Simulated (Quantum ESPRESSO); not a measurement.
# CrSe2: turning two sublattices against each other, part 2 of 3

How does the energy of CrSe2 follow the angle between its sublattices, and is it a Heisenberg cosine?

Quantum ESPRESSO 7.5; LDA; plane waves with GBRV 1.5 LDA potentials, no spin-orbit coupling.

So far, largest spin moment in the atom's sphere (μB): step 2 (the collinear order that defines the sublattices) 2.20; step 3 (the parallel state in the same cell) 2.34.

### 4. Angle 0°, no penalty

The two sets tilt by half the angle to either side of z. A collinear state is stationary and needs no penalty.

Contents of pw.in:

```
&CONTROL
  calculation = 'scf'
  prefix = 'pwscf'
  outdir = './tmp'
  pseudo_dir = './pseudo'
  disk_io = 'nowf'
/
&SYSTEM
  ibrav = 0
  celldm(1) = 8
  nat = 6
  ntyp = 2
  ecutwfc = 34
  ecutrho = 238
  nbnd = 72
  occupations = 'smearing'
  smearing = 'fd'
  degauss = 0.00734986
  noncolin = .true.
  starting_magnetization(1) = 0.1571
  angle1(1) = 0
  angle2(1) = 0
  starting_magnetization(2) = 0
/
&ELECTRONS
  conv_thr = 6d-08
  electron_maxstep = 150
  mixing_beta = 0.3
/
ATOMIC_SPECIES
Cr     51.9961 cr_lda_v1.5.uspp.F.UPF
Se     78.9710 se_lda_v1.uspp.F.UPF
CELL_PARAMETERS alat
   0.8333847648077    0.0000000000000    0.0000000000000
  -0.8333847648077    1.4434647548815    0.0000000000000
  -0.4166923824039    0.7217323774408    1.3636799600999
ATOMIC_POSITIONS crystal
Cr      0.0000000000    0.0000000000    0.0000000000
Cr      0.0000000000    0.5000000000    0.0000000000
Se      0.6666666700    0.7902411600    0.7528510100
Se      0.6666666700    0.2902411600    0.7528510100
Se      0.3333333300    0.2097588400    0.2471489900
Se      0.3333333300    0.7097588400    0.2471489900
K_POINTS automatic
6 3 6 0 0 0
```

Launch:

```
$ OMP_NUM_THREADS=1 mpirun -n 4 pw.x -nk 4 -in pw.in > pw.out
```

What it wrote:

```text
[banner, memory and clock lines left out]
Program PWSCF v.7.5 starts

     Found identity + (  0.0000 -0.5000  0.0000) symmetry
     This is a supercell, fractional translations are disabled
     Message from routine setup:
     using ibrav=0 with symmetry is DISCOURAGED, use correct ibrav instead

     bravais-lattice index     =            0
     lattice parameter (alat)  =       8.0000  a.u.
     unit-cell volume          =     839.9127 (a.u.)^3
     number of atoms/cell      =            6
     number of atomic types    =            2
     number of electrons       =        52.00
     number of Kohn-Sham states=           72
     kinetic-energy cutoff     =      34.0000  Ry
     charge density cutoff     =     238.0000  Ry
     scf convergence threshold =      6.0E-08
     mixing beta               =       0.3000
     number of iterations used =            8  plain     mixing
     Exchange-correlation= SLA  PZ   NOGX NOGC
                           (   1   1   0   0   0   0   0)
     Noncollinear calculation without spin-orbit

     [... lines left out ...]
     PseudoPot. # 1 for Cr read from file:
     cr_lda_v1.5.uspp.F.UPF
     Pseudo is Ultrasoft + core correction, Zval = 14.0

     PseudoPot. # 2 for Se read from file:
     se_lda_v1.uspp.F.UPF
     Pseudo is Ultrasoft + core correction, Zval =  6.0

     atomic species   valence    mass     pseudopotential
     Cr               14.00    51.99610     Cr( 1.00)
     Se                6.00    78.97100     Se( 1.00)

      4 Sym. Ops., with inversion, found

   Cartesian axes

     site n.     atom                  positions (alat units)
         1        Cr     tau(   1) = (   0.0000000   0.0000000   0.0000000  )
         2        Cr     tau(   2) = (  -0.4166924   0.7217324   0.0000000  )
         3        Se     tau(   3) = (  -0.4166924   1.6840422   1.0266478  )
         4        Se     tau(   4) = (   0.0000000   0.9623098   1.0266478  )
         5        Se     tau(   5) = (  -0.0000000   0.4811549   0.3370321  )
         6        Se     tau(   6) = (  -0.4166924   1.2028873   0.3370321  )

     number of k points=    34  Fermi-Dirac smearing, width (Ry)=  0.0073

     Dense  grid:    52053 G-vectors     FFT dimensions: (  36,  72,  64)

     Smooth grid:    22497 G-vectors     FFT dimensions: (  25,  50,  48)

     Check: negative core charge=   -0.000004
     Generating pointlists ...
     new r_m :   0.2423 (alat units)  1.9386 (a.u.) for type    1
     new r_m :   0.2423 (alat units)  1.9386 (a.u.) for type    2

     Initial potential from superposition of free atoms

     starting charge      49.9997, renormalised to      52.0000

     negative rho (up, down):  2.458E-03 0.000E+00

     atom number    1 relative position :    0.0000   0.0000   0.0000
     charge :    12.210626  (integrated on a sphere of radius 0.242)
     magnetization :          0.000000    0.000000    1.867869
     magnetization/charge:    0.000000    0.000000    0.152971
     polar coord.: r, theta, phi [deg] :     1.867869    0.000000  360.000000

     atom number    2 relative position :   -0.4167   0.7217   0.0000
     charge :    12.210626  (integrated on a sphere of radius 0.242)
     magnetization :          0.000000    0.000000    1.867869
     magnetization/charge:    0.000000    0.000000    0.152971
     polar coord.: r, theta, phi [deg] :     1.867869    0.000000  360.000000

     atom number    3 relative position :   -0.4167   1.6840   1.0266
     charge :     3.733170  (integrated on a sphere of radius 0.242)
     magnetization :          0.000000    0.000000    0.017915
     magnetization/charge:    0.000000    0.000000    0.004799
     polar coord.: r, theta, phi [deg] :     0.017915    0.000000  360.000000

     atom number    4 relative position :    0.0000   0.9623   1.0266
     charge :     3.733170  (integrated on a sphere of radius 0.242)
     magnetization :          0.000000    0.000000    0.017915
     magnetization/charge:    0.000000    0.000000    0.004799
     polar coord.: r, theta, phi [deg] :     0.017915    0.000000  360.000000

     atom number    5 relative position :   -0.0000   0.4812   0.3370
     charge :     3.733170  (integrated on a sphere of radius 0.242)
     magnetization :          0.000000    0.000000    0.017915
     magnetization/charge:    0.000000    0.000000    0.004799
     polar coord.: r, theta, phi [deg] :     0.017915    0.000000  360.000000

     atom number    6 relative position :   -0.4167   1.2029   0.3370
     charge :     3.733170  (integrated on a sphere of radius 0.242)
     magnetization :          0.000000    0.000000    0.017915
     magnetization/charge:    0.000000    0.000000    0.004799
     polar coord.: r, theta, phi [deg] :     0.017915    0.000000  360.000000

     Starting wfcs are   72 randomized atomic wfcs

     Self-consistent Calculation

     iteration #  1     ecut=    34.00 Ry     beta= 0.30
     Davidson diagonalization with overlap
     ethr =  1.00E-02,  avg # of iterations =  4.8

     negative rho (up, down):  2.828E-03 0.000E+00

     total energy              =    -523.44718665 Ry
     estimated scf accuracy    <       1.62524326 Ry

     total magnetization       =    -0.00     0.00     3.64 Bohr mag/cell
     absolute magnetization    =     4.08 Bohr mag/cell

     [... further iterations left out ...]

     iteration # 13     ecut=    34.00 Ry     beta= 0.30
     Davidson diagonalization with overlap
     ethr =  4.56E-10,  avg # of iterations =  4.0

     negative rho (up, down):  2.005E-03 0.000E+00

     atom number    1 relative position :    0.0000   0.0000   0.0000
     charge :    12.102395  (integrated on a sphere of radius 0.242)
     magnetization :         -0.000000    0.000000    2.335841
     magnetization/charge:   -0.000000    0.000000    0.193006
     polar coord.: r, theta, phi [deg] :     2.335841    0.000000  360.000000

     atom number    2 relative position :   -0.4167   0.7217   0.0000
     charge :    12.102400  (integrated on a sphere of radius 0.242)
     magnetization :         -0.000000    0.000000    2.335887
     magnetization/charge:   -0.000000    0.000000    0.193010
     polar coord.: r, theta, phi [deg] :     2.335887    0.000000  360.000000

     atom number    3 relative position :   -0.4167   1.6840   1.0266
     charge :     3.673860  (integrated on a sphere of radius 0.242)
     magnetization :          0.000000   -0.000000   -0.134941
     magnetization/charge:    0.000000   -0.000000   -0.036730
     polar coord.: r, theta, phi [deg] :     0.134941  180.000000  360.000000

     atom number    4 relative position :    0.0000   0.9623   1.0266
     charge :     3.673873  (integrated on a sphere of radius 0.242)
     magnetization :          0.000000    0.000000   -0.134935
     magnetization/charge:    0.000000    0.000000   -0.036728
     polar coord.: r, theta, phi [deg] :     0.134935  180.000000  360.000000

     atom number    5 relative position :   -0.0000   0.4812   0.3370
     charge :     3.673860  (integrated on a sphere of radius 0.242)
     magnetization :          0.000000   -0.000000   -0.134941
     magnetization/charge:    0.000000   -0.000000   -0.036730
     polar coord.: r, theta, phi [deg] :     0.134941  180.000000  360.000000

     atom number    6 relative position :   -0.4167   1.2029   0.3370
     charge :     3.673873  (integrated on a sphere of radius 0.242)
     magnetization :          0.000000    0.000000   -0.134935
     magnetization/charge:    0.000000    0.000000   -0.036728
     polar coord.: r, theta, phi [deg] :     0.134935  180.000000  360.000000

     End of self-consistent calculation

     [... lines left out ...]
     the Fermi energy is     7.6343 ev

!    total energy              =    -523.88601135 Ry
     estimated scf accuracy    <       0.00000002 Ry
     smearing contrib. (-TS)   =      -0.00904733 Ry
     internal energy E=F+TS    =    -523.87696402 Ry

     The total energy is F=E-TS. E is the sum of the following terms:
     one-electron contribution =    -283.61428910 Ry
     hartree contribution      =     160.24841314 Ry
     xc contribution           =    -161.49462023 Ry
     ewald contribution        =    -239.01646783 Ry

     total magnetization       =    -0.00     0.00     4.43 Bohr mag/cell
     absolute magnetization    =     5.90 Bohr mag/cell

     convergence has been achieved in  13 iterations
```

Wall time 2 min (4 MPI ranks of Arm Neoverse V1, shared host); peak memory 0.85 GiB; 7.8 min of CPU time.

Spin moment in the atom's sphere by atom:

```
atom  x (μB)  y (μB)  z (μB)  size
 Cr1    0.00    0.00    2.34  2.34
 Cr2    0.00    0.00    2.34  2.34
 Se3    0.00    0.00   -0.13  0.13
 Se4    0.00    0.00   -0.13  0.13
 Se5    0.00    0.00   -0.13  0.13
 Se6    0.00    0.00   -0.13  0.13
```

Read from the output:

```yaml
smearing_term_ts: 0.1231 eV
magnetization: 0, 0, 4.425 μB
absolute_magnetization: 5.903 μB
final_state: ferromagnetic
```

### 5. Angle 45°, lambda 1 Ry

A penalty pulls the polar angle of each moment to the typed one; its size and its azimuth are free.

Contents of pw.in:

```
&CONTROL
  calculation = 'scf'
  prefix = 'pwscf'
  outdir = './tmp'
  pseudo_dir = './pseudo'
  disk_io = 'nowf'
/
&SYSTEM
  ibrav = 0
  celldm(1) = 8
  nat = 6
  ntyp = 4
  ecutwfc = 34
  ecutrho = 238
  nbnd = 72
  occupations = 'smearing'
  smearing = 'fd'
  degauss = 0.00734986
  noncolin = .true.
  starting_magnetization(1) = 0.1571
  angle1(1) = 22.5
  angle2(1) = 0
  starting_magnetization(2) = 0.1571
  angle1(2) = 22.5
  angle2(2) = 180
  starting_magnetization(3) = 0.0201
  angle1(3) = 175.236
  angle2(3) = 0
  starting_magnetization(4) = 0.0201
  angle1(4) = 175.236
  angle2(4) = 180
  constrained_magnetization = 'atomic direction'
  lambda = 1
/
&ELECTRONS
  conv_thr = 6d-08
  electron_maxstep = 150
  mixing_beta = 0.3
/
ATOMIC_SPECIES
Cr1    51.9961 cr_lda_v1.5.uspp.F.UPF
Cr2    51.9961 cr_lda_v1.5.uspp.F.UPF
Se1    78.9710 se_lda_v1.uspp.F.UPF
Se2    78.9710 se_lda_v1.uspp.F.UPF
CELL_PARAMETERS alat
   0.8333847648077    0.0000000000000    0.0000000000000
  -0.8333847648077    1.4434647548815    0.0000000000000
  -0.4166923824039    0.7217323774408    1.3636799600999
ATOMIC_POSITIONS crystal
Cr1     0.0000000000    0.0000000000    0.0000000000
Cr2     0.0000000000    0.5000000000    0.0000000000
Se1     0.6666666700    0.7902411600    0.7528510100
Se2     0.6666666700    0.2902411600    0.7528510100
Se1     0.3333333300    0.2097588400    0.2471489900
Se2     0.3333333300    0.7097588400    0.2471489900
K_POINTS automatic
6 3 6 0 0 0
```

What it wrote:

```text
     [... lines left out ...]
Program PWSCF v.7.5 starts
     [... lines left out ...]
     number of atoms/cell      =            6
     [... lines left out ...]
     number of electrons       =        52.00
     number of Kohn-Sham states=           72
     kinetic-energy cutoff     =      34.0000  Ry
     charge density cutoff     =     238.0000  Ry
     scf convergence threshold =      6.0E-08
     [... lines left out ...]
     Noncollinear calculation without spin-orbit
     [... lines left out ...]
      2 Sym. Ops., with inversion, found
     [... lines left out ...]
     number of k points=    56  Fermi-Dirac smearing, width (Ry)=  0.0073
     [... lines left out ...]
     iteration # 14     ecut=    34.00 Ry     beta= 0.30
     [... lines left out ...]
     constraint energy (Ry) =      0.00003117
     atom number    1 relative position :    0.0000   0.0000   0.0000
     [... lines left out ...]
     magnetization :          0.865163    0.000007    2.150709
     [... lines left out ...]
     atom number    2 relative position :   -0.4167   0.7217   0.0000
     [... lines left out ...]
     magnetization :         -0.864936   -0.000011    2.150827
     [... lines left out ...]
     atom number    3 relative position :   -0.4167   1.6840   1.0266
     [... lines left out ...]
     magnetization :          0.009502    0.000000   -0.124719
     [... lines left out ...]
     atom number    4 relative position :    0.0000   0.9623   1.0266
     [... lines left out ...]
     magnetization :         -0.009828   -0.000000   -0.124706
     [... lines left out ...]
     atom number    5 relative position :   -0.0000   0.4812   0.3370
     [... lines left out ...]
     magnetization :          0.009502    0.000000   -0.124719
     [... lines left out ...]
     atom number    6 relative position :   -0.4167   1.2029   0.3370
     [... lines left out ...]
     magnetization :         -0.009828   -0.000000   -0.124706
     [... lines left out ...]
     the Fermi energy is     7.6358 ev
!    total energy              =    -523.88481395 Ry
     estimated scf accuracy    <       0.00000001 Ry
     smearing contrib. (-TS)   =      -0.00933033 Ry
     [... lines left out ...]
     total magnetization       =    -0.00    -0.00     4.07 Bohr mag/cell
     absolute magnetization    =     5.83 Bohr mag/cell
     [... lines left out ...]
     convergence has been achieved in  14 iterations
```

The job ended after 3.4 min (4 MPI ranks; peak memory 0.99 GiB; 14 min of CPU time).

Spin moment in the atom's sphere by atom:

```
atom  x (μB)  y (μB)  z (μB)  size
 Cr1    0.87    0.00    2.15  2.32
 Cr2   -0.86    0.00    2.15  2.32
 Se3    0.01    0.00   -0.12  0.13
 Se4   -0.01    0.00   -0.12  0.13
 Se5    0.01    0.00   -0.12  0.13
 Se6   -0.01    0.00   -0.12  0.13
```

Numbers from this step:

```
smearing term TS       : 0.1269 eV
magnetization          : 0, 0, 4.071 μB
absolute magnetization : 5.831 μB
penalty energy         : 0.4241 meV
final state            : non-collinear
```

### 6. Angle 90°, lambda 1 Ry

pw.in, as its differences from that of step 5:

```diff
@@ -20,12 +20,12 @@
   starting_magnetization(1) = 0.1571
-  angle1(1) = 22.5
+  angle1(1) = 45
   angle2(1) = 0
   starting_magnetization(2) = 0.1571
-  angle1(2) = 22.5
+  angle1(2) = 45
   angle2(2) = 180
-  starting_magnetization(3) = 0.0201
-  angle1(3) = 175.236
+  starting_magnetization(3) = 0.0167
+  angle1(3) = 174.289
   angle2(3) = 0
-  starting_magnetization(4) = 0.0201
-  angle1(4) = 175.236
+  starting_magnetization(4) = 0.0167
+  angle1(4) = 174.289
   angle2(4) = 180
```

What it wrote:

```text
     [... lines left out ...]
Program PWSCF v.7.5 starts
     [... lines left out ...]
     number of atoms/cell      =            6
     [... lines left out ...]
     number of electrons       =        52.00
     number of Kohn-Sham states=           72
     kinetic-energy cutoff     =      34.0000  Ry
     charge density cutoff     =     238.0000  Ry
     scf convergence threshold =      6.0E-08
     [... lines left out ...]
     Noncollinear calculation without spin-orbit
     [... lines left out ...]
      2 Sym. Ops., with inversion, found
     [... lines left out ...]
     number of k points=    56  Fermi-Dirac smearing, width (Ry)=  0.0073
     [... lines left out ...]
     iteration # 33     ecut=    34.00 Ry     beta= 0.30
     [... lines left out ...]
     constraint energy (Ry) =      0.00001611
     atom number    1 relative position :    0.0000   0.0000   0.0000
     [... lines left out ...]
     magnetization :          1.599984    0.000025    1.612743
     [... lines left out ...]
     atom number    2 relative position :   -0.4167   0.7217   0.0000
     [... lines left out ...]
     magnetization :         -1.600017    0.000073    1.612729
     [... lines left out ...]
     atom number    3 relative position :   -0.4167   1.6840   1.0266
     [... lines left out ...]
     magnetization :          0.009839   -0.000003   -0.095055
     [... lines left out ...]
     atom number    4 relative position :    0.0000   0.9623   1.0266
     [... lines left out ...]
     magnetization :         -0.009818   -0.000002   -0.095061
     [... lines left out ...]
     atom number    5 relative position :   -0.0000   0.4812   0.3370
     [... lines left out ...]
     magnetization :          0.009839   -0.000003   -0.095055
     [... lines left out ...]
     atom number    6 relative position :   -0.4167   1.2029   0.3370
     [... lines left out ...]
     magnetization :         -0.009818   -0.000002   -0.095061
     [... lines left out ...]
     the Fermi energy is     7.6381 ev
!    total energy              =    -523.88189756 Ry
     estimated scf accuracy    <       0.00000002 Ry
     smearing contrib. (-TS)   =      -0.00995416 Ry
     [... lines left out ...]
     total magnetization       =     0.00     0.00     3.04 Bohr mag/cell
     absolute magnetization    =     5.62 Bohr mag/cell
     [... lines left out ...]
     convergence has been achieved in  33 iterations
```

Wall time 9.2 min (4 MPI ranks); peak memory 0.99 GiB; 37 min of CPU time.

Read from the output:

```
smearing term TS       : 0.1354 eV
magnetization          : 0, 0, 3.044 μB
absolute magnetization : 5.621 μB
penalty energy         : 0.2192 meV
final state            : non-collinear
largest moment         : 2.272 μB
```

(Part 2 of 3 ends here.)

[Logs and program files are shortened in this print: banners, set-up blocks, solver, clock and traceback lines can be left out without a mark of their own.]

[Logs are printed without paths, hosts, clocks, repeated set-up lines and the standing remarks that a program may print on its own settings, such as how far it seeks lower states.]

[Hosts, paths, dates, database ids (printed as entryN), source tags and the programs' standing remarks are cut or masked in the printed files.]

[Where a cell is said to come from a database of computed structures, the database is the Materials Project.]
